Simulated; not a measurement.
## Charge state 0 of V_Br (site 2) in Li6MgBr8 (Fm-3m)

One charge state (0) of a vacancy in Li6MgBr8 (Fm-3m), run in a cell of 60 host atoms with 1 Br taken out.

Method: plane-wave PAW DFT, PBEsol; relaxation and single points of a defect supercell.

## Step 1: The structure

The cell holds 59 atoms: 24 Li, 4 Mg and 31 Br. Its edges and angles: a = 10.847 Å, b = 10.847 Å, c = 10.847 Å, α = 90.0°, β = 90.0°, γ = 90.0°. It derives from Li6MgBr8 (space group Fm-3m). Nearest the centre at fractional (0.250, 0.250, 0.750): Li21 at 2.71 Å, Li2 at 2.71 Å, Li13 at 2.71 Å, Li7 at 2.71 Å, Li17 at 2.71 Å, Li9 at 2.71 Å, Br54 at 3.84 Å, Br53 at 3.84 Å.

Screening for the image-charge correction: ε∞ = 3.52, ε0 = 11.03, from a response run on this crystal (DFPT, PBEsol) at that run's own cell.

The cell's shortest repeat is 10.8 Å.

The total moment is held at 1 μB.

## Step 2: Geometry, PBEsol

Each atom starts 0.05 Å or so off its site in a random direction: a symmetric start keeps its symmetry, and would miss off-centre moves and Jahn–Teller distortions. Forces are taken at one point at (¼, ¼, ¼). The electron count is odd, so at least one spin is unpaired; this run locks the moment at 1 μB.

q0_M1.relax/input.yaml reads:

```yaml
crystal:
  lattice:
    - [10.84714592, 0.0, 0.0]
    - [0.0, 10.84714592, 0.0]
    - [0.0, 0.0, 10.84714592]
  atoms:
    - { symbol: Li, position: [0.25, 0.0, 0.25] }
    - { symbol: Li, position: [0.25, 0.5, 0.75] }
    - { symbol: Li, position: [0.75, 0.0, 0.75] }
    - { symbol: Li, position: [0.75, 0.5, 0.25] }
    - { symbol: Li, position: [0.0, 0.25, 0.25] }
    - { symbol: Li, position: [0.0, 0.75, 0.75] }
    - { symbol: Li, position: [0.5, 0.25, 0.75] }
    - { symbol: Li, position: [0.5, 0.75, 0.25] }
    - { symbol: Li, position: [0.0, 0.25, 0.75] }
    - { symbol: Li, position: [0.0, 0.75, 0.25] }
    - { symbol: Li, position: [0.5, 0.25, 0.25] }
    - { symbol: Li, position: [0.5, 0.75, 0.75] }
    - { symbol: Li, position: [0.25, 0.0, 0.75] }
    - { symbol: Li, position: [0.25, 0.5, 0.25] }
    - { symbol: Li, position: [0.75, 0.0, 0.25] }
    - { symbol: Li, position: [0.75, 0.5, 0.75] }
    - { symbol: Li, position: [0.25, 0.25, 0.0] }
    - { symbol: Li, position: [0.25, 0.75, 0.5] }
    - { symbol: Li, position: [0.75, 0.25, 0.5] }
    - { symbol: Li, position: [0.75, 0.75, 0.0] }
    - { symbol: Li, position: [0.25, 0.25, 0.5] }
    - { symbol: Li, position: [0.25, 0.75, 0.0] }
    - { symbol: Li, position: [0.75, 0.25, 0.0] }
    - { symbol: Li, position: [0.75, 0.75, 0.5] }
    - { symbol: Mg, position: [0.0, 0.0, 0.0] }
    - { symbol: Mg, position: [0.0, 0.5, 0.5] }
    - { symbol: Mg, position: [0.5, 0.0, 0.5] }
    - { symbol: Mg, position: [0.5, 0.5, 0.0] }
    - { symbol: Br, position: [0.25, 0.25, 0.25] }
    - { symbol: Br, position: [0.25, 0.75, 0.75] }
    - { symbol: Br, position: [0.75, 0.25, 0.75] }
    - { symbol: Br, position: [0.75, 0.75, 0.25] }
    - { symbol: Br, position: [0.25, 0.25, 0.75] }
    - { symbol: Br, position: [0.25, 0.75, 0.25] }
    - { symbol: Br, position: [0.75, 0.25, 0.25] }
    - { symbol: Br, position: [0.75, 0.75, 0.75] }
    - { symbol: Br, position: [0.0, 0.24494824, 0.0] }
    - { symbol: Br, position: [0.0, 0.74494824, 0.5] }
    - { symbol: Br, position: [0.5, 0.24494824, 0.5] }
    - { symbol: Br, position: [0.5, 0.74494824, 0.0] }
    - { symbol: Br, position: [0.25505176, 0.0, 0.5] }
    - { symbol: Br, position: [0.25505176, 0.5, 0.0] }
    - { symbol: Br, position: [0.75505176, 0.0, 0.0] }
    - { symbol: Br, position: [0.75505176, 0.5, 0.5] }
    - { symbol: Br, position: [0.24494824, 0.0, 0.0] }
    - { symbol: Br, position: [0.24494824, 0.5, 0.5] }
    - { symbol: Br, position: [0.74494824, 0.0, 0.5] }
    - { symbol: Br, position: [0.74494824, 0.5, 0.0] }
    - { symbol: Br, position: [0.0, 0.0, 0.75505176] }
    - { symbol: Br, position: [0.0, 0.5, 0.25505176] }
    - { symbol: Br, position: [0.5, 0.0, 0.25505176] }
    - { symbol: Br, position: [0.5, 0.5, 0.75505176] }
    - { symbol: Br, position: [0.0, 0.0, 0.24494824] }
    - { symbol: Br, position: [0.0, 0.5, 0.74494824] }
    - { symbol: Br, position: [0.5, 0.0, 0.74494824] }
    - { symbol: Br, position: [0.5, 0.5, 0.24494824] }
    - { symbol: Br, position: [0.0, 0.25505176, 0.5] }
    - { symbol: Br, position: [0.0, 0.75505176, 0.0] }
    - { symbol: Br, position: [0.5, 0.25505176, 0.0] }
    - { symbol: Br, position: [0.5, 0.75505176, 0.5] }
  supercell: [1, 1, 1]
  defects: [{ vacancy: 32 }]
basis:
  ecutwfc: 420
  xc_grid: 2
hamiltonian:
  xc: pbesol
kpoints:
  mp_grid: { grid: [1, 1, 1], shift: [0.25, 0.25, 0.25] }
magnetization:
  spin_polarized: true
  initial_magnetization: 1
  spin_locking: { lock_magnetization: hard }
scf:
  occupations: { method: fixed }
  max_iter: 80
output:
  forces: true
  charged_corrections: { epsilon: 3.52, static_epsilon: 11.03 }
relax:
  f_tol: 0.02
  max_steps: 80
  random_displacement: { amplitude: 0.05, seed: 6652 }
checkpoint:
  write: "../q0_M1.relax.run"
  compress: false
  write_wavefunctions: true
  write_every: 100000
```

On the command line:

```
$ dft run input.yaml --threads 4 --pin off --max-ram 7536MiB --backend cpu --events-out ev --progress --plain --runs-dir out
```

Numbers of over 12 decimals in the logs are rounded to 6 here.

Output:

```text
[... repeated set-up lines and file paths are left out, and long positions are rounded to six places ...]
Engine: dft, aarch64-unknown-linux-gnu
Pseudopotentials: kind: paw
Pseudopotential: Li, paw, valence charge 3, recommended cutoff 420 eV (normal), Li.paw
Pseudopotential: Mg, paw, valence charge 10, recommended cutoff 420 eV (normal), Mg.paw
Pseudopotential: Br, paw, valence charge 7, recommended cutoff 420 eV (normal), Br.paw
Functional definition: PBEsol
  exchange = pbesol_x
  correlation = pbesol_c
Crystal: 59 atoms, lattice volume = 1276.281 Å³
Basis set: ecut = 420 eV, 24885 PW (Γ), exchange–correlation on 150×150×150 points (8 copies of the dense FFT grid, shifted against one another)
Bands: 224, of which v1, the nominal top of the filled ones, is band 165 counted from 1 (164 counted from 0)
Symmetry: 1 space group operations
k-points: 1
Non-local potential: Li, projectors of the file, l = 0: 3, l = 1: 2, l = 2: 1
Non-local potential: Mg, projectors of the file, l = 0: 3, l = 1: 2, l = 2: 1
Non-local potential: Br, projectors of the file, l = 0: 2, l = 1: 2, l = 2: 2
PAW form: soft (Blöchl's): semilocal exchange-correlation on the pseudo side does not see the compensation charge
PAW frozen core: Mg, regenerated for the run's functional, and the local potential with it (the file was generated under x = pbe(κ = 0.804, μ = 0.219515), c = pbe(β = 0.066725))
PAW frozen core: Br, regenerated for the run's functional, and the local potential with it (the file was generated under x = pbe(κ = 0.804, μ = 0.219515), c = pbe(β = 0.066725))
PAW one-centre angular grid: Li, 110 points (default); XC on 64 Gauss nodes
PAW one-centre angular grid: Mg, 110 points (default); XC on 64 Gauss nodes
PAW one-centre angular grid: Br, 110 points (default); XC on 64 Gauss nodes
Initial density: superposition of atomic densities (chi_scale 0.1, normalization cell, long waves kept (reshape's long-wave potential 0.19 eV rms))
Starting moments: Σ|m| = 1 μB on 59 of 59 sites
Initial wavefunctions: pseudopotential atomic-orbital guess
Functional: x = pbesol(κ = 0.804, μ = 0.123457), c = pbesol(β = 0.046)
SCF iter   1: F=—  HF=-97446.696485 eV  |F-HF|=—  |Δ(HF+E_count)|=         —  Δρ=1.82e-2 (↑1.68e-2 ↓1.82e-2)  dr2=2.24e1  dr2_m=4.20e-2  M=1.000 μB ∫|m|=1.008 μB  β_m=0.30  ethr=3.10e-3  ⟨swp⟩=5.0  Hψ=1358  notcnv=0  defer=108
preconditioner: auto → Resta (q_TF=auto, 2.177 Å⁻¹)  ε∞=3.6  [insulator: Δε(μ)=1.397 eV  Ē_g=8.755 eV  n_scr=250 (ndim 8)  ℏωp=14.2 eV  f_vac=0.002  ε∞_Penn≈3.6]
spin=Collinear: Resta preconditioning applied to the charge; magnetization (m = ρ↑ − ρ↓) channel mixes plain (no charge-response kernel on spin).
SCF iter   2: F=—  HF=-97442.436485 eV  |F-HF|=—  |Δ(HF+E_count)|=    4.26e0  Δρ=1.23e-2 (↑1.12e-2 ↓1.23e-2)  dr2=9.52e0  dr2_m=2.25e-2  M=1.000 μB ∫|m|=1.010 μB  β_m=0.57  ethr=3.10e-3  ⟨swp⟩=2.0  Hψ=788  notcnv=0  defer=105
SCF iter   3: F=—  HF=-97439.601715 eV  |F-HF|=—  |Δ(HF+E_count)|=    2.83e0  Δρ=2.22e-3 (↑2.10e-3 ↓2.22e-3)  dr2=3.40e-1  dr2_m=4.93e-4  M=1.000 μB ∫|m|=1.022 μB  β_m=0.79  ethr=2.89e-3  ⟨swp⟩=3.0  Hψ=668  notcnv=0  defer=111
SCF iter   4: F=—  HF=-97439.541954 eV  |F-HF|=—  |Δ(HF+E_count)|=   5.98e-2  Δρ=3.47e-4 (↑3.25e-4 ↓3.47e-4)  dr2=1.03e-2  dr2_m=1.38e-5  M=1.000 μB ∫|m|=1.023 μB  β_m=0.89  ethr=1.03e-4  ⟨swp⟩=3.0  Hψ=800  notcnv=0  defer=115
SCF iter   5: F=—  HF=-97439.549726 eV  |F-HF|=—  |Δ(HF+E_count)|=   7.77e-3  Δρ=1.01e-4 (↑9.56e-5 ↓1.01e-4)  dr2=1.32e-3  dr2_m=1.98e-6  M=1.000 μB ∫|m|=1.022 μB  β_m=0.95  ethr=3.13e-6  ⟨swp⟩=3.5  Hψ=538  notcnv=0  defer=115
SCF iter   6: F=—  HF=-97439.548704 eV  |F-HF|=—  |Δ(HF+E_count)|=   1.02e-3  Δρ=2.64e-5 (↑2.64e-5 ↓2.45e-5)  dr2=7.92e-5  dr2_m=7.49e-8  M=1.000 μB ∫|m|=1.022 μB  β_m=0.97  ethr=4.01e-7  ⟨swp⟩=3.0  Hψ=780  notcnv=0  defer=115
SCF iter   7: F=-97439.548757 eV  HF=-97439.548750 eV  |F-HF|=6.51e-6  |Δ(HF+E_count)|=   4.64e-5  Δρ=9.10e-6 (↑8.83e-6 ↓9.10e-6)  dr2=7.09e-6  dr2_m=6.31e-9  M=1.000 μB ∫|m|=1.022 μB  ethr=3.04e-9  ⟨swp⟩=5.0  Hψ=1459  notcnv=0
SCF 1 converged in 7 iterations: F = -97439.548757 eV  dr2 = 7.09e-6
  greatest PAW one-centre occupation: 1.000 electrons in one spin orbital (limit 2), on the Mg atom at site 24 (counted from 0), in its partial waves of l = 0
relax step   1: F+E_penalty+E_count = -97439.54875693 eV  Δ(F+E_penalty+E_count) = +0.000e0 eV  max|allowed force component| = 3.689e-1 eV/Å  Δτ_max = 0.0000 Å  (7 SCF iters, dr2 threshold 1.00e-5 eV, accepted)
[... the SCF cycles and remarks between the steps are left out from here to the last step ...]
relax step   2: F+E_penalty+E_count = -97439.59445222 eV  Δ(F+E_penalty+E_count) = -4.570e-2 eV  max|allowed force component| = 2.302e-1 eV/Å  Δτ_max = 0.1606 Å  (6 SCF iters, dr2 threshold 8.51e-6 eV, accepted)
relax step   3: F+E_penalty+E_count = -97439.74030894 eV  Δ(F+E_penalty+E_count) = -1.459e-1 eV  max|allowed force component| = 3.133e-2 eV/Å  Δτ_max = 0.1085 Å  (6 SCF iters, dr2 threshold 3.31e-6 eV, accepted)
SCF iter   1: F=—  HF=-97439.744231 eV  |F-HF|=—  |Δ(HF+E_count)|=         —  Δρ=3.80e-4 (↑3.19e-4 ↓3.80e-4)  dr2=4.61e-3  dr2_m=3.78e-5  M=1.000 μB ∫|m|=1.022 μB  β_m=0.30  ethr=1.05e-5  ⟨swp⟩=6.0  Hψ=930  notcnv=0  defer=115
SCF iter   2: F=—  HF=-97439.743914 eV  |F-HF|=—  |Δ(HF+E_count)|=   3.17e-4  Δρ=2.72e-4 (↑2.28e-4 ↓2.72e-4)  dr2=2.33e-3  dr2_m=1.90e-5  M=1.000 μB ∫|m|=1.022 μB  β_m=0.65  ethr=1.40e-6  ⟨swp⟩=2.0  Hψ=536  notcnv=0  defer=115
SCF iter   3: F=—  HF=-97439.743797 eV  |F-HF|=—  |Δ(HF+E_count)|=   1.17e-4  Δρ=2.13e-5 (↑1.95e-5 ↓2.13e-5)  dr2=3.34e-5  dr2_m=8.92e-8  M=1.000 μB ∫|m|=1.022 μB  β_m=0.79  ethr=7.09e-7  ⟨swp⟩=2.5  Hψ=625  notcnv=0  defer=114
SCF iter   4: F=—  HF=-97439.742432 eV  |F-HF|=—  |Δ(HF+E_count)|=   1.36e-3  Δρ=6.42e-6 (↑5.19e-6 ↓6.42e-6)  dr2=1.47e-6  dr2_m=3.91e-8  M=1.000 μB ∫|m|=1.022 μB  β_m=0.90  ethr=1.01e-8  ⟨swp⟩=2.0  Hψ=624  notcnv=0  defer=110
iter 5 did not close the SCF: its close was put off for a magnetic moment that had not settled (scf_convergence_deferred on its scf_iter line)
SCF iter   5: F=-97439.742433 eV  HF=-97439.742433 eV  |F-HF|=9.55e-9  |Δ(HF+E_count)|=   8.12e-7  Δρ=9.97e-7 (↑9.97e-7 ↓9.54e-7)  dr2=6.78e-8  dr2_m=1.53e-9  M=1.000 μB ∫|m|=1.022 μB  β_m=0.95  ethr=3.04e-11  ⟨swp⟩=3.0  Hψ=1538  notcnv=0
SCF iter   6: F=-97439.742433 eV  HF=-97439.742433 eV  |F-HF|=2.74e-9  |Δ(HF+E_count)|=   2.40e-8  Δρ=2.32e-7 (↑2.25e-7 ↓2.32e-7)  dr2=6.91e-9  dr2_m=2.53e-11  M=1.000 μB ∫|m|=1.022 μB  ethr=2.06e-11  ⟨swp⟩=1.5  Hψ=1081  notcnv=0
SCF 4 converged in 6 iterations: F = -97439.742433 eV  dr2 = 6.91e-9
relax step   4: F+E_penalty+E_count = -97439.74243321 eV  Δ(F+E_penalty+E_count) = -2.124e-3 eV  max|allowed force component| = 5.267e-3 eV/Å  Δτ_max = 0.0384 Å  (6 SCF iters, accepted)
NSCF: frozen V_eff on 1 k-points
the band table was solved once a step of the walk had ended and its energy, with any forces and stress, was formed, with the checks that follow a solve (2509 applications of the Hamiltonian). They found nothing against the state; [...]
SCF converged after 6 iterations
Stability checked in part: among states of this total moment the steps that led to this state did not find it unstable. No probe was made; neither looks for a lower state of another moment (fixed_total_moment; see scf.lower_state_search)
Magnetization: 1.0000 μB (165.0000 up, 164.0000 down)
Absolute magnetization: 1.0214 μB (∫|ρ↑−ρ↓|, with the PAW one-centre terms)
Spin contamination: 0.0014 ħ² per cell (⟨S²⟩ above its minimum at these occupations)
Per-site moments (μB) at R_I (Å): [(0.00135216, 1.114504), (0.023869, 1.111528), (0.0013536, 1.114346), [... 56 left out ...]
Free energy (F): -97439.742433 eV
Harris-Foulkes:  -97439.742433 eV  (|F-HF|=2.74e-9)
Internal energy: -97439.742433 eV  (E = F + TS)
E sigma→0 (E₀):  -97439.742433 eV
Fermi energy:    5.728240 (↑ 5.728240, ↓ 2.127105) eV
--- Per-component energies (eV) ---
  E_band       = -4022.749716
  E_kinetic    = 4982.640710
  E_local      = -17313.345409  (includes V_loc(G=0)·N_el)
  E_nonlocal   = 1779.026520
  E_hartree    = 5504.388534
  E_xc         = -8499.148181
  E_vxc        = -3727.023697  (∫ρ·V_xc dr)
  E_paw        = -69884.615847  (= ΣΔE_a)
  E_vpaw       = -752.824991  (= ΣTr[D̂ρ^β])
  E_aug_tail   = 0.000344  (compensation charges beyond the density's cutoff)
  E_ewald      = -14011.784933
  E_core_change = 3.095829  (= ΣΔE_core)
  E_smearing   = -0.000000  (= −TS)
  E_closure    = 0.000000  (closes the sum)
  Σ components = -97439.742433   (vs F -97439.742433, Δ=0.00e0)
--- Forces (eV/Å), atoms counted from 1 ---
  atom   1  Li     0.00013027    -0.00140529    -0.00021690
  atom   2  Li     0.00031368    -0.00071464     0.00011757
  [... 4 atoms left out ...]
  atom   7  Li     0.00079330    -0.00085099    -0.00036077
  [... 1 atom left out ...]
  atom   9  Li     0.00343907    -0.00041102     0.00095268
  [... 3 atoms left out ...]
  atom  13  Li     0.00063166     0.00103686     0.00007793
  [... 3 atoms left out ...]
  atom  17  Li    -0.00032254    -0.00028545    -0.00143751
  [... 3 atoms left out ...]
  atom  21  Li     0.00109236     0.00106160     0.00129622
  [... 22 atoms left out ...]
  atom  44  Br     0.00062097    -0.00466514    -0.00029705
  [... 6 atoms left out ...]
  atom  51  Br     0.00292161     0.00356215     0.00186723
  [... 1 atom left out ...]
  atom  53  Br    -0.00383624    -0.00059133     0.00082785
  atom  54  Br    -0.00030065    -0.00435047     0.00021129
  [... 5 atoms left out ...]
  max |Σ_I F_I| component: 5.11e-5 eV/Å
--- Band table (eV) ---
  k-point 0 ↑: bands = ["-71.5528", "-71.5527", "-71.5525", "-71.5507", [... 216 left out ...] "10.8562", "10.9113", "10.9116", "10.9199"]
  k-point 0 ↓: bands = ["-71.5529", "-71.5527", "-71.5526", "-71.5507", [... 216 left out ...] "10.8623", "10.9219", "10.9223", "10.9422"]
--- Relaxed structure (4 steps of the walk, 4 accepted, 0 SCFs on fresh bases) ---
  F+E_penalty+E_count = -97439.74243321 eV   max|allowed force component| = 5.267e-3 eV/Å
  atoms:
    - { symbol: Li, position: [0.249906, 0.000576, 0.250087] }
    - { symbol: Li, position: [0.249746, 0.495728, 0.750073] }
    [... 4 atoms left out ...]
    - { symbol: Li, position: [0.495496, 0.249612, 0.750143] }
    [... 1 atom left out ...]
    - { symbol: Li, position: [0.003271, 0.249600, 0.750042] }
    [... 3 atoms left out ...]
    - { symbol: Li, position: [0.249741, 0.003634, 0.750117] }
    [... 3 atoms left out ...]
    - { symbol: Li, position: [0.249850, 0.249588, -0.003571] }
    [... 3 atoms left out ...]
    - { symbol: Li, position: [0.249685, 0.249362, 0.504208] }
    [... 22 atoms left out ...]
    - { symbol: Br, position: [0.245442, 0.001201, -0.001122] }
    [... 6 atoms left out ...]
    - { symbol: Br, position: [0.498304, 0.498033, 0.754704] }
    [... 1 atom left out ...]
    - { symbol: Br, position: [0.001382, 0.498288, 0.745653] }
    - { symbol: Br, position: [0.498529, 0.001155, 0.745745] }
    [... 5 atoms left out ...]
```

Run time: 82 s. Hardware: 4 threads of Arm Neoverse V2, shared host; peak memory 3 GiB; 5.4 min of CPU time.

The steps of the relaxation:

```csv
step,energy less that of the first step (eV),largest force component (eV/Å)
1,0.0000,0.3689
2,-0.0457,0.2302
3,-0.1916,0.0313
4,-0.1937,0.0053
```

The atoms that moved most (Å, from the sites as typed, ahead of the random displacement, the mean shift of all atoms taken out):

```csv
atom,dx,dy,dz,length
Li7,-0.047,0.001,0.000,0.047
Li13,-0.001,0.044,0.000,0.044
Li21,-0.002,-0.002,0.044,0.044
Li2,-0.001,-0.041,-0.001,0.042
Li17,0.000,0.000,-0.040,0.040
Li9,0.037,0.001,-0.001,0.037
Br41,-0.005,-0.017,-0.018,0.025
Br58,-0.017,-0.005,-0.017,0.024
```

The largest force component ends at 0.0053 eV/Å, within the tolerance of 0.02 eV/Å. The energy fell by 0.19 eV, counted from the randomly displaced start.

Neighbours of the ideal centre at the end:

```csv
atom,distance (Å)
Li7,2.663
Li2,2.665
Li21,2.666
Li13,2.672
Li17,2.673
Li9,2.676
Br51,3.807
Br45,3.808
Br41,3.809
Br38,3.811
Br58,3.811
Br53,3.812
Br54,3.815
Br36,3.815
Br44,3.818
Br56,3.818
```

(Part 1 of 2 ends here.)

[Logs are printed without paths, hosts, clocks, repeated set-up lines and the standing remarks that a program may print on its own settings, such as how far it seeks lower states.]

[Hosts, paths, dates, database ids (printed as entryN), source tags and the programs' standing remarks are cut or masked in the printed files.]

[A defect's name tells the site on which it was built; relaxed atoms can leave that site.]

[For some hosts the program warned that the k-mesh of the response run may be too coarse for force constants and the static dielectric constant; such warnings are not shown here.]
